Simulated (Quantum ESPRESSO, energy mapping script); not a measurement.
# NaFeO2: energy mapping under PBE+U (4.5 eV), QE, GBRV (strain in the xy plane -1 %)

Aim: the exchange couplings of NaFeO2 from the energies of a few collinear orders, and the ordering temperature that they give.

Main program and level: Quantum ESPRESSO 7.5; PBE with U = 4.5 eV on Fe d, ortho-atomic projectors; plane waves, U on orthogonalised atomic orbitals unless named otherwise, collinear spin, no spin–orbit coupling.

The database entry behind the starting cell differs from later determinations by our own check (an axis about 1.0 % short against later determinations), so it need not match the best structure at ambient conditions.

## Step 1: The structure

It takes space group R-3m (No. 166, trigonal). Conventional cell: a = 2.989 Å, b = 2.989 Å, c = 15.934 Å, α = 90.00°, β = 90.00°, γ = 120.00°. Na has 6 O at 2.47 Å nearest. Nearest to Fe lie 6 O at 1.94 Å. Nearest to O lie 3 Fe at 1.94 Å and 3 Na at 2.47 Å. Farther neighbours and most contacts between anions are not listed.

This cell differs from the given one by: strain in the xy plane -1 %. Atoms follow the cell and are not relaxed.

A Hubbard U penalises fractional filling of the shell. It raises the cost of virtual hops to the neighbours, so couplings that rest on such hops usually weaken. These runs use Quantum ESPRESSO.

## Step 2: Run 1 (parallel; cell A, 8 atoms)

Each cell gets its own parallel run on the same mesh, so that most of the mesh error cancels in the differences.

The potential files are GBRV's for PBE; pw.x takes the functional from them. The tables below number the atoms in the order of the source structure, while pw.in lists the atoms with a U first.

Contents of pw.in:

```
&control
  calculation = 'scf'
  prefix = 'pw'
  outdir = './tmp/'
  pseudo_dir = './pseudo/'
  verbosity = 'low'
/
&system
  ibrav = 0
  nat = 8
  ntyp = 3
  ecutwfc = 45
  ecutrho = 360
  nbnd = 55
  occupations = 'smearing'
  smearing = 'fd'
  degauss = 0.00367493
  nspin = 2
  starting_magnetization(1) = 0.2500
/
&electrons
  conv_thr = 2.0e-08
  electron_maxstep = 120
  mixing_beta = 0.3
  mixing_mode = 'plain'
/
ATOMIC_SPECIES
  Fe 55.8450 Fe.upf
  Na 22.9898 Na.upf
  O 15.9990 O.upf
CELL_PARAMETERS angstrom
  -1.49427518 2.58816054 0.00000000
  -4.48282555 -2.58816054 0.00000000
  1.49427518 0.86272018 5.31135646
ATOMIC_POSITIONS crystal
  Fe 0.50000000 0.00000000 0.50000000
  Fe 0.00000000 0.50000000 0.50000000
  Na 0.50000000 0.50000000 0.00000000
  Na 0.00000000 0.00000000 0.00000000
  O 0.50000000 0.27800000 0.33400000
  O 0.00000000 0.77800000 0.33400000
  O 0.50000000 0.72200000 0.66600000
  O 0.00000000 0.22200000 0.66600000
K_POINTS automatic
  7 4 4 0 0 0
HUBBARD {ortho-atomic}
U Fe-3d 4.5
```

Started as:

```console
$ OMP_NUM_THREADS=1 mpirun -n 8 pw.x -nk 8 -in pw.in > pw.out
```

The log of the run:

```text
Program PWSCF v.7.5 starts
[...]
unit-cell volume          =     554.4774 (a.u.)^3
     number of atoms/cell      =            8
[...]
number of electrons       =        74.00
     number of Kohn-Sham states=           55
     kinetic-energy cutoff     =      45.0000  Ry
     charge density cutoff     =     360.0000  Ry
     scf convergence threshold =      2.0E-08
[...]
Exchange-correlation= SLA  PW   PBE  PBE
[...]
Hubbard projectors: ortho-atomic
     Hubbard parameters of DFT+U (Dudarev formulation) in eV:
[...]
atomic species   magnetization
[...]
4 Sym. Ops., with inversion, found
[...]
number of k points=    40  Fermi-Dirac smearing, width (Ry)=  0.0037
[...]
Number of occupied Hubbard levels =   10.0000
     Atomic wfc used for Hubbard projectors are orthogonalized
[...]
iteration #  1     ecut=    45.00 Ry     beta= 0.30
[...]
Number of occupied Hubbard levels =   10.6887
     total energy              =    -820.09853349 Ry
     estimated scf accuracy    <       2.19481312 Ry
     total magnetization       =    10.00 Bohr mag/cell
     absolute magnetization    =    10.00 Bohr mag/cell
     iteration #  2     ecut=    45.00 Ry     beta= 0.30
[...]
total energy              =    -820.40704832 Ry
     estimated scf accuracy    <       0.24030098 Ry
     total magnetization       =    10.00 Bohr mag/cell
     absolute magnetization    =    10.00 Bohr mag/cell
     iteration #  3     ecut=    45.00 Ry     beta= 0.30
[...]
total energy              =    -820.42569607 Ry
     estimated scf accuracy    <       0.06471802 Ry
     total magnetization       =    10.00 Bohr mag/cell
     absolute magnetization    =    10.00 Bohr mag/cell
     iteration #  4     ecut=    45.00 Ry     beta= 0.30
[...]
total energy              =    -820.43477796 Ry
     estimated scf accuracy    <       0.01712873 Ry
     total magnetization       =    10.00 Bohr mag/cell
     absolute magnetization    =    10.00 Bohr mag/cell
     iteration #  5     ecut=    45.00 Ry     beta= 0.30
[...]
total energy              =    -820.43655336 Ry
     estimated scf accuracy    <       0.00149907 Ry
     total magnetization       =    10.00 Bohr mag/cell
     absolute magnetization    =    10.00 Bohr mag/cell
     iteration #  6     ecut=    45.00 Ry     beta= 0.30
[...]
total energy              =    -820.43680449 Ry
     estimated scf accuracy    <       0.00039645 Ry
     total magnetization       =    10.00 Bohr mag/cell
     absolute magnetization    =    10.00 Bohr mag/cell
     iteration #  7     ecut=    45.00 Ry     beta= 0.30
[...]
total energy              =    -820.43690651 Ry
     estimated scf accuracy    <       0.00004270 Ry
     total magnetization       =    10.00 Bohr mag/cell
     absolute magnetization    =    10.00 Bohr mag/cell
     iteration #  8     ecut=    45.00 Ry     beta= 0.30
[...]
total energy              =    -820.43692655 Ry
     estimated scf accuracy    <       0.00000419 Ry
     total magnetization       =    10.00 Bohr mag/cell
     absolute magnetization    =    10.00 Bohr mag/cell
     iteration #  9     ecut=    45.00 Ry     beta= 0.30
[...]
total energy              =    -820.43692866 Ry
     estimated scf accuracy    <       0.00000086 Ry
     total magnetization       =    10.00 Bohr mag/cell
     absolute magnetization    =    10.00 Bohr mag/cell
     iteration # 10     ecut=    45.00 Ry     beta= 0.30
[...]
total energy              =    -820.43692928 Ry
     estimated scf accuracy    <       0.00000007 Ry
     total magnetization       =    10.00 Bohr mag/cell
     absolute magnetization    =    10.00 Bohr mag/cell
     iteration # 11     ecut=    45.00 Ry     beta= 0.30
[...]
Magnetic moment per site  (integrated on atomic sphere of radius R)
     atom   1 (R=0.267)  charge= 12.8947  magn=  3.9246
     atom   2 (R=0.267)  charge= 12.8947  magn=  3.9246
     atom   3 (R=0.342)  charge=  8.0494  magn=  0.0094
     atom   4 (R=0.342)  charge=  8.0494  magn=  0.0094
     atom   5 (R=0.267)  charge=  5.4444  magn=  0.2931
     atom   6 (R=0.267)  charge=  5.4444  magn=  0.2931
     atom   7 (R=0.267)  charge=  5.4444  magn=  0.2931
     atom   8 (R=0.267)  charge=  5.4444  magn=  0.2931
     End of self-consistent calculation
     =================== HUBBARD OCCUPATIONS ===================
     ------------------------ ATOM    1 ------------------------
     Tr[ns(  1)] (up, down, total) =   4.97726  0.73216  5.70942
     Atomic magnetic moment for atom   1 =   4.24510
     SPIN  1
     eigenvalues:
       0.994  0.995  0.995  0.997  0.997
     eigenvectors (columns):
       1.000 -0.000  0.000 -0.000 -0.000
      -0.000 -0.408 -0.235  0.763 -0.443
      -0.000 -0.235  0.408  0.443  0.763
[...]
-0.000 -0.000  0.178 -0.095 -0.000
      -0.000 -0.000 -0.095  0.152 -0.000
      -0.000 -0.095 -0.000 -0.000  0.152
     Number of occupied Hubbard levels =   11.4189
 ------ SPIN UP ------------
          k = 0.0000 0.0000 0.0000 (  2831 PWs)   bands (ev):
   -81.4037 -81.3987 -47.4843 -47.4766 -47.3528 -47.3108 -47.2979 -47.2978
   -41.4754 -41.4512 -13.5749 -13.4004 -13.3793 -13.3285 -13.3285 -13.3250
    -9.7958  -8.3140  -8.1104  -7.4416   1.1771   1.3754   1.3754   1.5720
     2.0102   2.9256   3.2038   3.2040   3.6324   3.9919   4.4993   5.4921
     6.2317   6.5696   7.3876   7.7454   8.0202   8.0202   9.3339  10.1271
    10.1588  10.1589  12.6645  16.1554  17.1985  17.8271  19.1774  19.8414
    21.5016  23.6821  23.8572  25.2771  25.6834  25.6835  26.2154
          k = 0.0000 0.0000 0.1407 (  2796 PWs)   bands (ev):
   -81.4036 -81.3987 -47.4843 -47.4766 -47.3528 -47.3108 -47.2979 -47.2978
   -41.4754 -41.4511 -13.5756 -13.4112 -13.3793 -13.3285 -13.3285 -13.3248
    -9.7347  -8.3002  -8.1269  -7.5122   1.2073   1.3772   1.3772   1.6756
     2.0112   2.9118   3.2047   3.2048   3.6325   3.9826   4.5372   5.5494
[...]
21.2448  23.5881  24.0277  25.5790  25.5790  25.7249  26.4233
          k =-0.0000 0.0000-0.2813 (  2804 PWs)   bands (ev):
[...]
20.9757  23.6589  24.8066  25.4981  25.4981  26.0238  26.4592
          k =-0.1250-0.0722 0.0469 (  2815 PWs)   bands (ev):
[...]
21.4338  22.8992  24.2507  24.5427  24.6921  26.0592  26.3888
          k =-0.1250-0.0722 0.1876 (  2818 PWs)   bands (ev):
[...]
21.2664  23.2714  24.1580  24.7138  24.7675  25.9676  26.5685
          k =-0.1250-0.0722-0.2344 (  2812 PWs)   bands (ev):
[...]
21.0930  23.5962  23.9808  24.3697  25.2377  26.0646  26.7085
          k =-0.1250-0.0722-0.0938 (  2818 PWs)   bands (ev):
[...]
21.2343  23.0593  24.0653  24.0977  24.8516  26.1968  26.5251
          k = 0.2500 0.1443-0.0938 (  2826 PWs)   bands (ev):
[...]
22.0421  22.0421  22.9613  22.9613  25.9770  25.9770  26.5681
          k = 0.2500 0.1443 0.0469 (  2820 PWs)   bands (ev):
[...]
21.6789  21.9725  23.0455  23.6219  25.3895  25.9100  26.6959
          k = 0.2500 0.1443-0.3751 (  2812 PWs)   bands (ev):
[...]
21.7754  21.7754  24.0146  24.0146  24.5726  24.5726  26.9811
          k =-0.0714 0.1237-0.0000 (  2822 PWs)   bands (ev):
[...]
k =-0.0714 0.1237 0.1407 (  2821 PWs)   bands (ev):
[...]
[... cut ...]
[...]
k = 0.1786 0.2681-0.0938 (  2812 PWs)   bands (ev):
[...]
k = 0.1786 0.2681 0.0469 (  2813 PWs)   bands (ev):
[...]
k = 0.1786 0.2681-0.3751 (  2824 PWs)   bands (ev):
[...]
k =-0.1429 0.2474-0.0000 (  2834 PWs)   bands (ev):
[...]
k =-0.1429 0.2474 0.1407 (  2840 PWs)   bands (ev):
[...]
k =-0.1429 0.2474-0.2813 (  2844 PWs)   bands (ev):
[...]
k =-0.2679 0.1753 0.0469 (  2827 PWs)   bands (ev):
[...]
k =-0.2679 0.1753 0.1876 (  2834 PWs)   bands (ev):
[...]
k =-0.2679 0.1753-0.2344 (  2824 PWs)   bands (ev):
[...]
k =-0.2679 0.1753-0.0938 (  2827 PWs)   bands (ev):
[...]
k = 0.1071 0.3918-0.0938 (  2822 PWs)   bands (ev):
[...]
k = 0.1071 0.3918 0.0469 (  2831 PWs)   bands (ev):
[...]
k = 0.1071 0.3918-0.3751 (  2816 PWs)   bands (ev):
[...]
k =-0.2143 0.3712-0.0000 (  2844 PWs)   bands (ev):
[...]
k =-0.2143 0.3712 0.1407 (  2842 PWs)   bands (ev):
[...]
k =-0.2143 0.3712-0.2813 (  2838 PWs)   bands (ev):
[...]
k =-0.3393 0.2990 0.0469 (  2842 PWs)   bands (ev):
[...]
k =-0.3393 0.2990 0.1876 (  2831 PWs)   bands (ev):
[...]
k =-0.3393 0.2990-0.2344 (  2831 PWs)   bands (ev):
[...]
22.0823  22.3690  23.7686  23.8008  24.7672  24.8091  26.1306
          k =-0.3393 0.2990-0.0938 (  2837 PWs)   bands (ev):
[...]
22.0917  22.4272  23.8691  24.0003  24.6458  24.9826  25.9290
          k = 0.0357 0.5155-0.0938 (  2832 PWs)   bands (ev):
[...]
22.1823  22.1823  24.5542  24.5542  25.3004  25.3004  26.5053
          k = 0.0357 0.5155 0.0469 (  2827 PWs)   bands (ev):
[...]
22.0338  22.0779  24.3759  24.4718  24.6934  24.8625  26.4826
          k = 0.0357 0.5155-0.3751 (  2830 PWs)   bands (ev):
[...]
-41.4445 -41.4445 -13.5571 -13.5571 -13.3725 -13.3725 -13.3185 -13.3185
    -7.6683  -7.6683  -7.3322  -7.3322   3.7056   3.7056   5.0183   5.0183
     6.2713   6.2713   6.8148   6.8148   7.1349   7.1349   7.9989   7.9989
    11.7532  11.7533  12.5169  12.5170  12.5486  12.5487  13.7132  13.7132
    14.2433  14.2433  16.3142  16.3142  18.5517  18.5517  21.0047  21.0047
    21.9575  21.9576  24.2097  24.2097  24.9370  24.9370  26.3839
     the Fermi energy is    10.9544 ev
!    total energy              =    -820.43692971 Ry
     estimated scf accuracy    <          9.6E-09 Ry
     smearing contrib. (-TS)   =      -0.00000000 Ry
     internal energy E=F+TS    =    -820.43692971 Ry
     The total energy is F=E-TS. E is the sum of the following terms:
     one-electron contribution =    -522.67861725 Ry
     hartree contribution      =     296.27334975 Ry
     xc contribution           =    -117.29167860 Ry
     ewald contribution        =    -476.93972903 Ry
     Hubbard energy            =       0.19974543 Ry
     total magnetization       =    10.00 Bohr mag/cell
     absolute magnetization    =    10.00 Bohr mag/cell
     convergence has been achieved in  11 iterations
=------------------------------------------------------------------------------=
   JOB DONE.
=------------------------------------------------------------------------------=
```

Run time: 34 s. Hardware: 8 MPI ranks of Intel Xeon Platinum 8559C (Emerald Rapids), shared host; peak memory 1.2 GiB.

Spin moment in the sphere by atom:

| atom | spin moment in the sphere (μB) |
| --- | --- |
| Na1 | 0.01 |
| Na2 | 0.01 |
| Fe3 | 3.92 |
| Fe4 | 3.92 |
| O5 | 0.29 |
| O6 | 0.29 |
| O7 | 0.29 |
| O8 | 0.29 |

The run ends ferromagnetic.

## Step 3: Compensated +− start in cell A (8 atoms)

This order reverses 4 of the 6 neighbours at 2.99 Å and 4 of the 6 neighbours at 5.58 Å, counted for an average magnetic atom.

pw.in: that of step 2 with these lines changed.

```diff
@@ -10,6 +10,6 @@
   nat = 8
-  ntyp = 3
+  ntyp = 4
   ecutwfc = 45
   ecutrho = 360
-  nbnd = 55
+  nbnd = 50
   occupations = 'smearing'
@@ -19,2 +19,3 @@
   starting_magnetization(1) = 0.2500
+  starting_magnetization(2) = -0.2500
 /
@@ -27,3 +28,4 @@
 ATOMIC_SPECIES
-  Fe 55.8450 Fe.upf
+  Fe1 55.8450 Fe.upf
+  Fe2 55.8450 Fe.upf
   Na 22.9898 Na.upf
@@ -35,4 +37,4 @@
 ATOMIC_POSITIONS crystal
-  Fe 0.50000000 0.00000000 0.50000000
-  Fe 0.00000000 0.50000000 0.50000000
+  Fe1 0.50000000 0.00000000 0.50000000
+  Fe2 0.00000000 0.50000000 0.50000000
   Na 0.50000000 0.50000000 0.00000000
@@ -46,2 +48,3 @@
 HUBBARD {ortho-atomic}
-U Fe-3d 4.5
+U Fe1-3d 4.5
+U Fe2-3d 4.5
```

The log of the run:

```text
[banner, memory and clock lines left out]
Program PWSCF v.7.5 starts
[...]
unit-cell volume          =     554.4774 (a.u.)^3
     number of atoms/cell      =            8
[...]
number of electrons       =        74.00
     number of Kohn-Sham states=           50
     kinetic-energy cutoff     =      45.0000  Ry
     charge density cutoff     =     360.0000  Ry
     scf convergence threshold =      2.0E-08
[...]
Exchange-correlation= SLA  PW   PBE  PBE
[...]
Hubbard projectors: ortho-atomic
     Hubbard parameters of DFT+U (Dudarev formulation) in eV:
[...]
atomic species   magnetization
[...]
4 Sym. Ops., with inversion, found
[...]
number of k points=    40  Fermi-Dirac smearing, width (Ry)=  0.0037
[...]
Number of occupied Hubbard levels =   10.0000
     Atomic wfc used for Hubbard projectors are orthogonalized
[...]
iteration #  1     ecut=    45.00 Ry     beta= 0.30
[...]
Number of occupied Hubbard levels =   10.7270
     total energy              =    -820.11059867 Ry
     estimated scf accuracy    <       2.17145985 Ry
     total magnetization       =     0.00 Bohr mag/cell
     absolute magnetization    =     9.36 Bohr mag/cell
     iteration #  2     ecut=    45.00 Ry     beta= 0.30
[...]
total energy              =    -820.41733561 Ry
     estimated scf accuracy    <       0.27037938 Ry
     total magnetization       =     0.00 Bohr mag/cell
     absolute magnetization    =     8.57 Bohr mag/cell
     iteration #  3     ecut=    45.00 Ry     beta= 0.30
[...]
total energy              =    -820.44006467 Ry
     estimated scf accuracy    <       0.06773360 Ry
     total magnetization       =    -0.00 Bohr mag/cell
     absolute magnetization    =     8.91 Bohr mag/cell
[...]
total energy              =    -820.45113486 Ry
[...]
iteration # 11     ecut=    45.00 Ry     beta= 0.30
[...]
total energy              =    -820.45113507 Ry
     estimated scf accuracy    <       0.00000007 Ry
     total magnetization       =    -0.00 Bohr mag/cell
     absolute magnetization    =     8.96 Bohr mag/cell
     iteration # 12     ecut=    45.00 Ry     beta= 0.30
[...]
Magnetic moment per site  (integrated on atomic sphere of radius R)
     atom   1 (R=0.267)  charge= 12.9037  magn=  3.8705
     atom   2 (R=0.267)  charge= 12.9037  magn= -3.8705
     atom   3 (R=0.342)  charge=  8.0490  magn=  0.0098
[...]
21.6966  24.0614
          k = 0.0000 0.0000 0.1407 (  2796 PWs)   bands (ev):
[...]
21.6239  24.0263
          k =-0.0000 0.0000-0.2813 (  2804 PWs)   bands (ev):
[...]
21.5833  24.0723
          k =-0.1250-0.0722 0.0469 (  2815 PWs)   bands (ev):
[...]
k =-0.1250-0.0722 0.1876 (  2818 PWs)   bands (ev):
[...]
k =-0.1250-0.0722-0.2344 (  2812 PWs)   bands (ev):
[...]
k =-0.1250-0.0722-0.0938 (  2818 PWs)   bands (ev):
[...]
k = 0.2500 0.1443-0.0938 (  2826 PWs)   bands (ev):
[...]
k = 0.2500 0.1443 0.0469 (  2820 PWs)   bands (ev):
[...]
k = 0.2500 0.1443-0.3751 (  2812 PWs)   bands (ev):
[...]
k =-0.0714 0.1237-0.0000 (  2822 PWs)   bands (ev):
[...]
[... cut ...]
[...]
k =-0.1964 0.0515-0.2344 (  2826 PWs)   bands (ev):
[...]
k = 0.1786 0.2681-0.0938 (  2812 PWs)   bands (ev):
[...]
k = 0.1786 0.2681 0.0469 (  2813 PWs)   bands (ev):
[...]
k =-0.1429 0.2474 0.1407 (  2840 PWs)   bands (ev):
[...]
k =-0.2679 0.1753 0.0469 (  2827 PWs)   bands (ev):
[...]
k =-0.2679 0.1753 0.1876 (  2834 PWs)   bands (ev):
[...]
k = 0.1071 0.3918 0.0469 (  2831 PWs)   bands (ev):
[...]
k =-0.2143 0.3712 0.1407 (  2842 PWs)   bands (ev):
[...]
k =-0.3393 0.2990 0.0469 (  2842 PWs)   bands (ev):
[...]
k =-0.3393 0.2990 0.1876 (  2831 PWs)   bands (ev):
[...]
k =-0.3393 0.2990-0.2344 (  2831 PWs)   bands (ev):
[...]
k =-0.3393 0.2990-0.0938 (  2837 PWs)   bands (ev):
[...]
k = 0.0357 0.5155-0.0938 (  2832 PWs)   bands (ev):
[...]
k = 0.0357 0.5155 0.0469 (  2827 PWs)   bands (ev):
[...]
21.5473  21.7820
          k = 0.0357 0.5155-0.3751 (  2830 PWs)   bands (ev):
[...]
7.3504   7.6465   7.7642   9.0495   9.7902  12.0986  12.4367  12.6921
    13.7031  14.0382  16.0882  16.1617  18.2105  18.4463  20.1944  20.6881
    21.6713  21.7385
     the Fermi energy is    11.0254 ev
!    total energy              =    -820.45113528 Ry
     estimated scf accuracy    <          9.3E-09 Ry
     smearing contrib. (-TS)   =      -0.00000000 Ry
     internal energy E=F+TS    =    -820.45113528 Ry
     The total energy is F=E-TS. E is the sum of the following terms:
     one-electron contribution =    -522.86990866 Ry
     hartree contribution      =     296.39183666 Ry
     xc contribution           =    -117.24780322 Ry
     ewald contribution        =    -476.93972903 Ry
     Hubbard energy            =       0.21446897 Ry
     total magnetization       =     0.00 Bohr mag/cell
     absolute magnetization    =     8.96 Bohr mag/cell
     convergence has been achieved in  12 iterations
```

The job ended after 35 s (8 MPI ranks; peak memory 1.2 GiB; 4.7 min of CPU time).

Spin moment in the sphere by atom:

| atom | spin moment in the sphere (μB) |
| --- | --- |
| Na1 | 0.01 |
| Na2 | -0.01 |
| Fe3 | 3.87 |
| Fe4 | -3.87 |
| O5 | -0.08 |
| O6 | 0.08 |
| O7 | -0.08 |
| O8 | 0.08 |

The run ends antiferromagnetic, 96.64 meV a magnetic atom below the parallel order of its cell.

## Step 4: Order 3: parallel, cell B of 8 atoms

The parallel order again, as the reference for this cell.

This run holds the same structure in another cell (α 108.0 → 98.9°, β 90.0 → 105.5°).

Contents of pw.in:

```
&control
  calculation = 'scf'
  prefix = 'pw'
  outdir = './tmp/'
  pseudo_dir = './pseudo/'
  verbosity = 'low'
/
&system
  ibrav = 0
  nat = 8
  ntyp = 3
  ecutwfc = 45
  ecutrho = 360
  nbnd = 55
  occupations = 'smearing'
  smearing = 'fd'
  degauss = 0.00367493
  nspin = 2
  starting_magnetization(1) = 0.2500
/
&electrons
  conv_thr = 2.0e-08
  electron_maxstep = 120
  mixing_beta = 0.3
  mixing_mode = 'plain'
/
ATOMIC_SPECIES
  Fe 55.8450 Fe.upf
  Na 22.9898 Na.upf
  O 15.9990 O.upf
CELL_PARAMETERS angstrom
  -2.98855037 0.00000000 0.00000000
  0.00000000 5.17632108 0.00000000
  1.49427518 -0.86272018 -5.31135646
ATOMIC_POSITIONS crystal
  Fe 0.25000000 0.75000000 0.50000000
  Fe 0.75000000 0.25000000 0.50000000
  Na 0.00000000 0.00000000 0.00000000
  Na 0.50000000 0.50000000 0.00000000
  O 0.83300000 0.61100000 0.66600000
  O 0.33300000 0.11100000 0.66600000
  O 0.66700000 0.88900000 0.33400000
  O 0.16700000 0.38900000 0.33400000
K_POINTS automatic
  7 4 7 0 0 0
HUBBARD {ortho-atomic}
U Fe-3d 4.5
```

The log of the run:

```text
[banner, memory and clock lines left out]
Program PWSCF v.7.5 starts
[...]
unit-cell volume          =     554.4774 (a.u.)^3
     number of atoms/cell      =            8
[...]
number of electrons       =        74.00
     number of Kohn-Sham states=           55
     kinetic-energy cutoff     =      45.0000  Ry
     charge density cutoff     =     360.0000  Ry
[...]
The total energy is F=E-TS. E is the sum of the following terms:
     one-electron contribution =    -522.67797709 Ry
     hartree contribution      =     296.27259409 Ry
     xc contribution           =    -117.29156656 Ry
     ewald contribution        =    -476.93972886 Ry
     Hubbard energy            =       0.19974671 Ry
     total magnetization       =    10.00 Bohr mag/cell
     absolute magnetization    =    10.00 Bohr mag/cell
     convergence has been achieved in  11 iterations
[key lines of the parts left out:]
!    total energy              =    -820.43693171 Ry
the Fermi energy is    10.9545 ev
```

Elapsed: 48 s, on 8 MPI ranks; peak memory 1.3 GiB; 6.4 min of CPU time.

The run ends ferromagnetic. For each magnetic atom its energy differs from the parallel run of the first cell by -0.01 meV, an error that one common reference would have brought in.

(Continued in part 2 of 2.)

[Logs and program files are shortened in this print: banners, set-up blocks, solver, clock and traceback lines can be left out without a mark of their own.]

[Logs are printed without paths, hosts, clocks, repeated set-up lines and the standing remarks that a program may print on its own settings, such as how far it seeks lower states.]

[Hosts, paths, dates, database ids (printed as entryN), source tags and the programs' standing remarks are cut or masked in the printed files.]

[Where a cell is said to come from a database of computed structures, the database is the Materials Project.]
